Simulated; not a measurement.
# V_N-V_Be (+1) in a 120-atom cell of Be3N2 (P6_3/mmc), part 2 of 2

One charge state (+1) of a complex in Be3N2 (P6_3/mmc), run in a cell of 120 host atoms with 1 N and 1 Be taken out.

Plane-wave PAW DFT, PBEsol; relaxation and single points of a defect supercell at fixed charge in a uniform background.

So far: Set-up; Geometry, PBEsol.

**3. Levels and charges at this geometry**

Level of this step: plane-wave PAW DFT, PBEsol; single point of a charged defect supercell on the structure relaxed with PBEsol.

Defect states can disperse in a cell of this size, so the energy is taken again at a 2×2×2 shifted mesh, on the relaxed structure. This run also reports how far each state near the gap is spread, and the spin density at the nuclei.

The sampling is now a 2×2×2 shifted mesh.

Input file qp1_M2.point/input.yaml:

```yaml
crystal:
  checkpoint: "../qp1_M2.relax.run"
  host: checkpoint
total_charge: 1
basis:
  ecutwfc: 420
  xc_grid: 2
hamiltonian:
  xc: pbesol
kpoints:
  mp_grid: { grid: [2, 2, 2], shift: [0.5, 0.5, 0.5] }
magnetization:
  spin_polarized: true
  initial_magnetization: 2
  spin_locking: { lock_magnetization: hard }
scf:
  occupations: { method: fermi_dirac, width: 0.01 }
  max_iter: 80
output:
  forces: true
  eigenvalues: true
  charged_corrections:
    epsilon: [4.54, 4.54, 5.47]
    static_epsilon: [11.71, 11.71, 32.82]
    defect_position: [0.5, 0.583333, 0.539123]
  eigenstates: { localisation: true }
  populations: true
  efg: {}
  band_densities: [{ bands: [v1, v1] }, { bands: [c1, c1] }]
  write_density: true
  write_potential: true
  volumetric_format: npy
checkpoint:
  read: "../qp1_M2.relax.run"
  write: "../qp1_M2.point.run"
  compress: false
  write_wavefunctions: false
  write_every: 100000
```

On the command line:

```bash
> dft run input.yaml --threads 4 --pin off --max-ram 7536MiB --backend cpu --events-out ev --progress --plain --runs-dir out
```

Numbers of over 12 decimals in the logs are rounded to 6 here.

What it wrote:

```text
[...]
crystal.checkpoint: the structure is that of <dir>, a `relax` run, at its step 8: its result, under pbesol at a charge of 1 e; 118 atoms read, 0 with a starting moment; crystal.structure_sha256 for this input is
[...]
Crystal: 118 atoms, lattice volume = 812.349 Å³
Basis set: ecut = 420 eV, 15933 PW (Γ), exchange–correlation on 144×144×144 points (8 copies of the dense FFT grid, shifted against one another)
Bands: 307, of which v1, the nominal top of the filled ones, is band 188 counted from 1 (187 counted from 0)
Symmetry: 1 space group operations
[...]
k-points: 4 of 8 (time reversal used)
[...]
Stability of the state it starts from, as read at its close in the collinear treatment: not read negative (Ritz values of 1 − χ₀K, real part plus size of imaginary part, from 1.1 to 1.6, by its mixing steps under no symmetry); [...]
Starting moments: Σ|m| = 2 μB on 118 of 118 sites; this step starts from the density that it was given
[...]
iter 1 solved again at ethr=3.94e-6 eV; its pass at ethr=3.10e-3 eV (dr2=1.48e-2 eV) is discarded
SCF iter   1: F=—  HF=-24339.355896 eV  |F-HF|=—  |Δ(HF+E_count)|=         —  Δρ=1.59e-3 (↑1.87e-4 ↓1.59e-3)  dr2=1.45e-2  dr2_m=4.96e-3  M=2.000 μB ∫|m|=2.069 μB  β_m=0.30  ethr=3.94e-6  ⟨swp⟩=11.2  Hψ=23130  notcnv=0  defer=126
[...]
spin=Collinear: Kerker preconditioning applied to the charge; magnetization (m = ρ↑ − ρ↓) channel mixes plain (no charge-response kernel on spin).
SCF iter   2: F=—  HF=-24339.355744 eV  |F-HF|=—  |Δ(HF+E_count)|=   1.53e-4  Δρ=1.10e-3 (↑1.63e-4 ↓1.10e-3)  dr2=6.82e-3  dr2_m=2.49e-3  M=2.000 μB ∫|m|=2.069 μB  β_m=0.61  ethr=3.86e-6  ⟨swp⟩=1.5  Hψ=2836  notcnv=0  defer=99
[...]
SCF iter  12: F=-24339.355455 eV  HF=-24339.355455 eV  |F-HF|=2.43e-9  |Δ(HF+E_count)|=   2.20e-9  Δρ=4.22e-7 (↑1.63e-7 ↓4.22e-7)  dr2=3.02e-9  dr2_m=2.73e-10  M=2.000 μB ∫|m|=2.067 μB  ethr=3.58e-12  ⟨swp⟩=6.0  Hψ=9593  notcnv=0
SCF 1 converged in 12 iterations: F = -24339.355455 eV  dr2 = 3.02e-9
[...]
SCF converged after 12 iterations
[...]
Magnetization: 2.0000 μB (189.0000 up, 187.0000 down)
Absolute magnetization: 2.0685 μB (∫|ρ↑−ρ↓|, with the PAW one-centre terms)
[...]
Per-site moments (μB) at R_I (Å): [(1.0786412901388051e-5, 0.688780), (-2.264290170009527e-5, 0.686677), (2.3304294361851665e-5, 0.687768), [... 115 left out ...]
Free energy (F): -24339.355455 eV
[...]
Internal energy: -24339.349305 eV  (E = F + TS)
E sigma→0 (E₀):  -24339.352380 eV
Entropy (-TS):   -0.006150 eV (-0.052 meV/atom)
Fermi energy:    8.061829 (↑ 10.006713, ↓ 7.605374) eV
[...]
--- Forces (eV/Å), atoms counted from 1 ---
  atom   1  Be    -0.00570524     0.01499189    -0.00066463
  atom   2  Be    -0.00204160     0.00989975     0.00125458
  [... 3 atoms left out ...]
  atom   6  Be     0.00712226    -0.01357283    -0.02370015
  [... 35 atoms left out ...]
  atom  42  Be    -0.01766341     0.00278535     0.00648371
  [... 5 atoms left out ...]
  atom  48  Be    -0.08913348     0.23235890     0.02035845
  [... 5 atoms left out ...]
  atom  54  N      0.03641443    -0.02807444    -0.00790273
  [... 39 atoms left out ...]
  atom  94  Be     0.00461843     0.02445841     0.01307128
  [... 4 atoms left out ...]
  atom  99  Be     0.00110224     0.03012409     0.01416930
  atom 100  Be    -0.00595547     0.02688441     0.02196585
  [... 4 atoms left out ...]
  atom 105  Be    -0.05751027     0.16495425     0.01958983
  [... 5 atoms left out ...]
  atom 111  N      0.00246756    -0.00864563    -0.02681120
  [... 4 atoms left out ...]
  atom 116  N      0.11880636    -0.25618535     0.01391514
  [... 2 atoms left out ...]
  max |Σ_I F_I| component: 7.33e-6 eV/Å
--- PAW observables at the nuclei: V_zz in 10²¹ V/m², potentials from the cell's mean, atoms counted from 1 ---
  [... 10 lines on atoms farther from the defect left out ...]
  atom   6  Be V_zz =    +0.812107   η = 0.4205   by run symmetry: allowed
            electrostatic potential = -243.405795 V   contact ρ = 235.867546 e/Å³   contact ρ_s (e/Å³): all electrons +0.014577, valence +0.040400
  [... 70 lines on atoms farther from the defect left out ...]
  atom  42  Be V_zz =    +0.905311   η = 0.5031   by run symmetry: allowed
[...]
atom  48  Be V_zz =    +0.692601   η = 0.4464   by run symmetry: allowed
[...]
atom  54  N  V_zz =    -1.026489   η = 0.5134   by run symmetry: allowed
[...]
atom  94  Be V_zz =    +0.811147   η = 0.4287   by run symmetry: allowed
[...]
atom  99  Be V_zz =    +0.549946   η = 0.3469   by run symmetry: allowed
[...]
atom 100  Be V_zz =    +0.908169   η = 0.5110   by run symmetry: allowed
[...]
atom 105  Be V_zz =    +1.272387   η = 0.3591   by run symmetry: allowed
[...]
atom 111  N  V_zz =    -1.068585   η = 0.6121   by run symmetry: allowed
[...]
atom 116  N  V_zz =    +2.213836   η = 0.7989   by run symmetry: allowed
[...]
F Makov-Payne    = n/a  (the rows are of the electrons' constant alone; dft place-levels tells what screens the charge)
[...]
--- Band table (eV; the first three rows and the last of 8) ---
[...]
[... further k-points left out ...]
--- Löwdin populations: 118 sites ---
  site symbol       q [e]    m [muB]
     0     Be      0.5203    -0.0002
     1     Be      0.5201    -0.0002
  [... 3 atoms left out ...]
     5     Be      0.5750     0.0580
  [... 35 atoms left out ...]
    41     Be      0.5665     0.0546
  [... 5 atoms left out ...]
    47     Be      0.5095    -0.0023
  [... 5 atoms left out ...]
    53      N      6.7937     0.0170
  [... 39 atoms left out ...]
    93     Be      0.5756     0.0592
  [... 4 atoms left out ...]
    98     Be      0.5184    -0.0003
    99     Be      0.5658     0.0538
  [... 4 atoms left out ...]
   104     Be      0.5369     0.0087
  [... 5 atoms left out ...]
   110      N      6.7933     0.0183
  [... 4 atoms left out ...]
   115      N      6.7650     0.2189
  [... 2 atoms left out ...]
  spilling = 0.049672 (of n_electrons = 376.000000)
--- Band densities, each state counted as filled ---
  window                                       electrons  max residual (eV)  cut levels
  bands: [v1, v1]                    1.000000 + 1.000000             7.9e-8           0
  bands: [c1, c1]                    1.000000 + 1.000000             5.4e-5           0
```

Run time: 4.8 min. Hardware: 4 threads of Arm Neoverse V1, shared host; peak memory 5.2 GiB; 19 min of CPU time.

Under PBEsol at a 2×2×2 shifted mesh the largest force component on this structure is 0.26 eV/Å, so it isn't at rest in these settings.

States next to the filling edge at the first k-point, on the run's own zero (eigenstates.tsv). The participation number counts the atoms that a state is spread over, of 118; bands count from 0.

```csv
spin,band,energy (eV),occupation,participation,largest share on,share
down,181,7.008,1.00,48.5,N87,0.06
down,182,7.050,1.00,48.3,N116,0.08
down,183,7.158,1.00,53.2,N113,0.05
down,184,7.189,1.00,39.3,N116,0.11
down,185,7.273,1.00,34.0,N116,0.12
down,186,7.310,1.00,20.4,N116,0.18
down,187,7.623,0.14,21.1,N116,0.16
down,188,9.284,0.00,17.0,Be70,0.12
down,189,11.862,0.00,45.5,Be100,0.07
down,190,12.099,0.00,81.4,Be104,0.03
down,191,12.129,0.00,89.8,Be102,0.03
up,183,7.106,1.00,53.8,N116,0.06
up,184,7.127,1.00,47.9,N116,0.05
up,185,7.189,1.00,33.8,N116,0.12
up,186,7.235,1.00,32.6,N116,0.12
up,187,7.483,1.00,41.5,N116,0.08
up,188,8.506,1.00,18.6,Be70,0.11
up,189,11.631,0.00,25.4,Be100,0.10
up,190,11.857,0.00,26.5,Be42,0.09
up,191,12.084,0.00,90.3,Be107,0.02
up,192,12.148,0.00,87.5,Be77,0.02
up,193,12.278,0.00,60.9,Be70,0.06
```

Löwdin populations of the atoms near the centre, and their excess over far atoms of the same element, which can also hold differences between inequivalent host sites (the log counts sites from 0):

```csv
atom,distance from the centre (Å),electrons,excess
Be42,1.96,0.567,0.048
Be100,1.96,0.566,0.047
Be105,2.13,0.537,0.018
N54,2.28,6.794,-0.021
N111,2.28,6.793,-0.022
N116,2.30,6.765,-0.050
Be94,2.39,0.576,0.057
Be6,2.40,0.575,0.056
```

The largest moments in the atoms' spheres: N116 0.13, N118 0.06, N60 0.05, N89 0.04, N117 0.04, N59 0.03 μB.

Contact couplings A = (2/3) μ0 ge μB gN μN ρs / (2S h), for each element's most abundant magnetic isotope:

```csv
atom,isotope,distance from the centre (Å),contact spin density (e/Å³),A (MHz)
N108,14N,4.61,0.0936,2.2
Be102,9Be,2.89,0.0466,-2.2
N53,14N,5.02,0.0865,2.1
N84,14N,5.03,0.0832,2.0
Be105,9Be,2.13,0.0327,-1.5
N117,14N,2.96,0.0538,1.3
N116,14N,2.30,0.0522,1.2
N24,14N,3.58,0.0520,1.2
N83,14N,3.57,0.0516,1.2
N85,14N,3.73,0.0491,1.2
```

Spin density in the ab plane at fractional z = 0.539, through the centre, with atoms of Be and N within 0.45 Å of it.

Values in e/Å³, 13 rows by 16 columns, each cell a mean:
```
0.002 0.000 0.000 0.001 0.001 0.000 0.000 0.002 0.002 0.000 0.000 0.002 0.002 0.000 0.001 0.003
0.000 0.001 0.005 0.007 0.002 0.000 0.000 0.000 0.000 0.001 0.003 0.006 0.002 0.000 0.000 0.000
0.001 0.002 0.006 0.004 0.001 0.000 0.000 0.001 0.001 0.004 0.007 0.002 0.001 0.000 0.000 0.001
0.001 0.001 0.001 0.001 0.003 0.003 0.004 0.001 0.000 0.001 0.001 0.000 0.002 0.003 0.006 0.004
0.000 0.000 0.000 0.002 0.007 0.006 0.002 0.002 0.007 0.012 0.011 0.002 0.006 0.004 0.003 0.001
0.002 0.001 0.000 0.000 0.001 0.001 0.007 0.018 0.030 0.038 0.030 0.005 0.004 0.002 0.000 0.000
0.003 0.001 0.000 0.001 0.000 0.008 0.029 0.047 0.057 0.057 0.030 0.004 0.005 0.001 0.001 0.002
0.000 0.000 0.001 0.004 0.001 0.021 0.052 0.058 0.048 0.024 0.005 0.007 0.001 0.000 0.000 0.001
0.001 0.004 0.004 0.007 0.002 0.018 0.029 0.022 0.010 0.003 0.011 0.008 0.004 0.001 0.000 0.000
0.003 0.005 0.001 0.005 0.005 0.004 0.002 0.001 0.001 0.001 0.005 0.007 0.002 0.002 0.002 0.000
0.001 0.000 0.001 0.003 0.005 0.010 0.005 0.001 0.001 0.000 0.001 0.001 0.003 0.006 0.004 0.001
0.000 0.000 0.000 0.000 0.007 0.009 0.001 0.000 0.000 0.000 0.000 0.001 0.002 0.002 0.001 0.000
0.003 0.001 0.000 0.003 0.005 0.002 0.000 0.001 0.004 0.002 0.000 0.000 0.000 0.000 0.000 0.002
```
Columns run along a (9.8 Å), rows up along b (9.8 Å). Atoms in or near the plane, at fractional coordinates: Be at (0.00, 0.17), Be at (0.16, 0.00), Be at (0.31, 0.31), N at (0.00, 0.00), N at (0.17, 0.33), N at (0.33, 0.17), Be at (0.00, 0.67), Be at (0.16, 0.50), Be at (0.34, 0.84), N at (0.00, 0.50), N at (0.16, 0.83), N at (0.32, 0.66), Be at (0.50, 0.16), Be at (0.67, 0.00) and more.

Valence density in the ab plane at fractional z = 0.539, through the centre, with atoms of Be and N within 0.45 Å of it. It is the smooth field of the valence electrons, not physical close to the nuclei.

Ten even steps from '0' (0.0 e/Å³) to '9' (2.9 e/Å³), each cell a mean:
```
6310000000013653100010000137
2100122100012321001222100123
0002454210011100014763100111
0014884200000000138962100000
0025752100000000147631000000
0123311012210000122210112110
0111000135521000000001245310
0000001379620000000002586310
0000001487310000000013674100
1210002342100000000012321001
5421001110000000000011100013
8521000000000000000000000137
6310000000000000000010000147
2100121100000000001221001233
0001354210000000014642100111
0013784200000000148852000000
0024752100000000258521001100
0123321011211001233110112210
0011100125531001110001256310
0000000259731000000002597310
0000001367421000000013674210
1211001232100112100012321001
5531001110001254210011100012
9631000000012685210000000026
```
Columns run along a (9.8 Å), rows up along b (9.8 Å). Atoms in or near the plane, at fractional coordinates: Be at (0.00, 0.17), Be at (0.16, 0.00), Be at (0.31, 0.31), N at (0.00, 0.00), N at (0.17, 0.33), N at (0.33, 0.17), Be at (0.00, 0.67), Be at (0.16, 0.50), Be at (0.34, 0.84), N at (0.00, 0.50), N at (0.16, 0.83), N at (0.32, 0.66), Be at (0.50, 0.16), Be at (0.67, 0.00) and more.

Electrostatic potential energy in the ab plane at fractional z = 0.539, through the centre, with atoms of Be and N within 0.45 Å of it. With pseudopotentials it is smooth inside the atoms' cores, unlike the true potential.

Values in eV, 13 rows by 16 columns, each cell a mean:
```
 -5   1 -11   1   8   7   6  -7  -2   1 -12  -1   8   7   6  -9
  8   6 -12 -13   2 -15  -6   7   8   7 -10 -21   1 -12  -7   7
  8   1 -19  -3  -5 -15   3   8   9   7 -15  -5  -2 -12   2   8
 -9   2   8   8   2 -13   2  11  12  12  10   8   5  -9   0   2
-14   5   8   8 -14 -22   6  12  12  11   9   8  -6 -21   0 -14
 -6   5   1  -2   3   8  11  12  12  10   5  -4   1   7   7   1
-20  -2 -21  -6   7   9  10  12  11   7 -12 -15   4   8   7 -18
  7   3  -1   0   7   5   6  10  10   7  -2  -3   6   1   1   2
  8   6 -21 -15  -6 -16   2   9   9   4 -25 -16  -3 -21  -3   8
  3   3  -1   3  -7  -5   4   8   4   2  -2   6   1  -3   3   7
-20   2   8   7  -2 -26  -7  -6 -17   2   8   8  -1 -26  -7  -8
 -2   7   7   5  -2  -5   4  -6  -3   7   7   4  -1  -4   5  -5
-23  -1 -11 -11   6   8   8  -4 -19   1 -15 -15   5   9   8  -4
```
Columns run along a (9.8 Å; values clipped at the 3rd and 97th percentile), rows up along b (9.8 Å). Atoms in or near the plane, at fractional coordinates: Be at (0.00, 0.17), Be at (0.16, 0.00), Be at (0.31, 0.31), N at (0.00, 0.00), N at (0.17, 0.33), N at (0.33, 0.17), Be at (0.00, 0.67), Be at (0.16, 0.50), Be at (0.34, 0.84), N at (0.00, 0.50), N at (0.16, 0.83), N at (0.32, 0.66), Be at (0.50, 0.16), Be at (0.67, 0.00) and more.

From the caveats of place-levels on the PBEsol run of this state at a 2×2×2 shifted mesh, each cut to its opening words:

- charge +1 (2 μB): it parts from the run at its places by a charge that spreads by about 2.5 Å along one vector (1.5 Å or more is wide), by its potential at epsilon [4.54, 4.54, [...]
- charge +1 (2 μB): the far atoms show a dipole or second moment of the defect's charge, for which the correction takes or leaves out 0.486 eV: further moments aren't read, and [...]
- charge +1 (2 μB): its moments are held at its close (magnetization.spin_locking), by a field of 0.450 eV a Bohr magneton, and its energy and levels are of the state that this [...]

**4. What came out**

```
charge                                                                 : +1
total moment                                                           : 2.00 μB, locked in the input
energy over the lowest state of this charge, uncorrected               : 1.37 eV
energy gained in the first finished relaxation of this state as set up : 4.80 eV, from the randomly displaced start
largest displacement from the ideal sites                              : 0.39 Å
atoms nearest to the centre                                            : Be 1.96, Be 1.96, Be 2.13, N 2.28, N 2.28, N 2.30 Å
correction by place-levels, image charge and alignment (PBEsol)        : -0.17 eV
states at the filling edge                                             : filled in part
```

**Reading.** At charge +1 the cell relaxes by 4.80 eV from its start (a figure that depends in part on that start) in its first finished relaxation; after the last one (PBEsol) atoms stand up to 0.39 Å from the ideal sites. place-levels (PBEsol) holds charge +1 at 0 μB (lowest) and 2 μB (1.35 eV over the lowest), and puts (+2/+1) at -0.04 eV (with band filling) and (+1/0) at 1.17 eV (no change of the lowest state) above the valence top, with a gap of 3.25 eV. Another run of this charge, with another spin or start, lies 1.37 eV lower under PBEsol at a 2×2×2 shifted mesh, so this is not the ground state. The energy fell by 4.797 eV from the randomly displaced start; against the sites as typed, Be48 ends farthest off, by 0.39 Å, once the mean shift is taken out. Under PBEsol at a 2×2×2 shifted mesh, some levels at the filling edge are filled in part, under a smearing of 0.01 eV. Keep in mind: PBEsol makes the gap too small and tends to spread out bound carriers; force components of up to 0.26 eV/Å remain in a run at the final settings.

[Logs are printed without paths, hosts, clocks, repeated set-up lines and the standing remarks that a program may print on its own settings, such as how far it seeks lower states.]

[Hosts, paths, dates, database ids (printed as entryN), source tags and the programs' standing remarks are cut or masked in the printed files.]

[A defect's name tells the site on which it was built; relaxed atoms can leave that site.]

[For some hosts the program warned that the k-mesh of the response run may be too coarse for force constants and the static dielectric constant; such warnings are not shown here.]
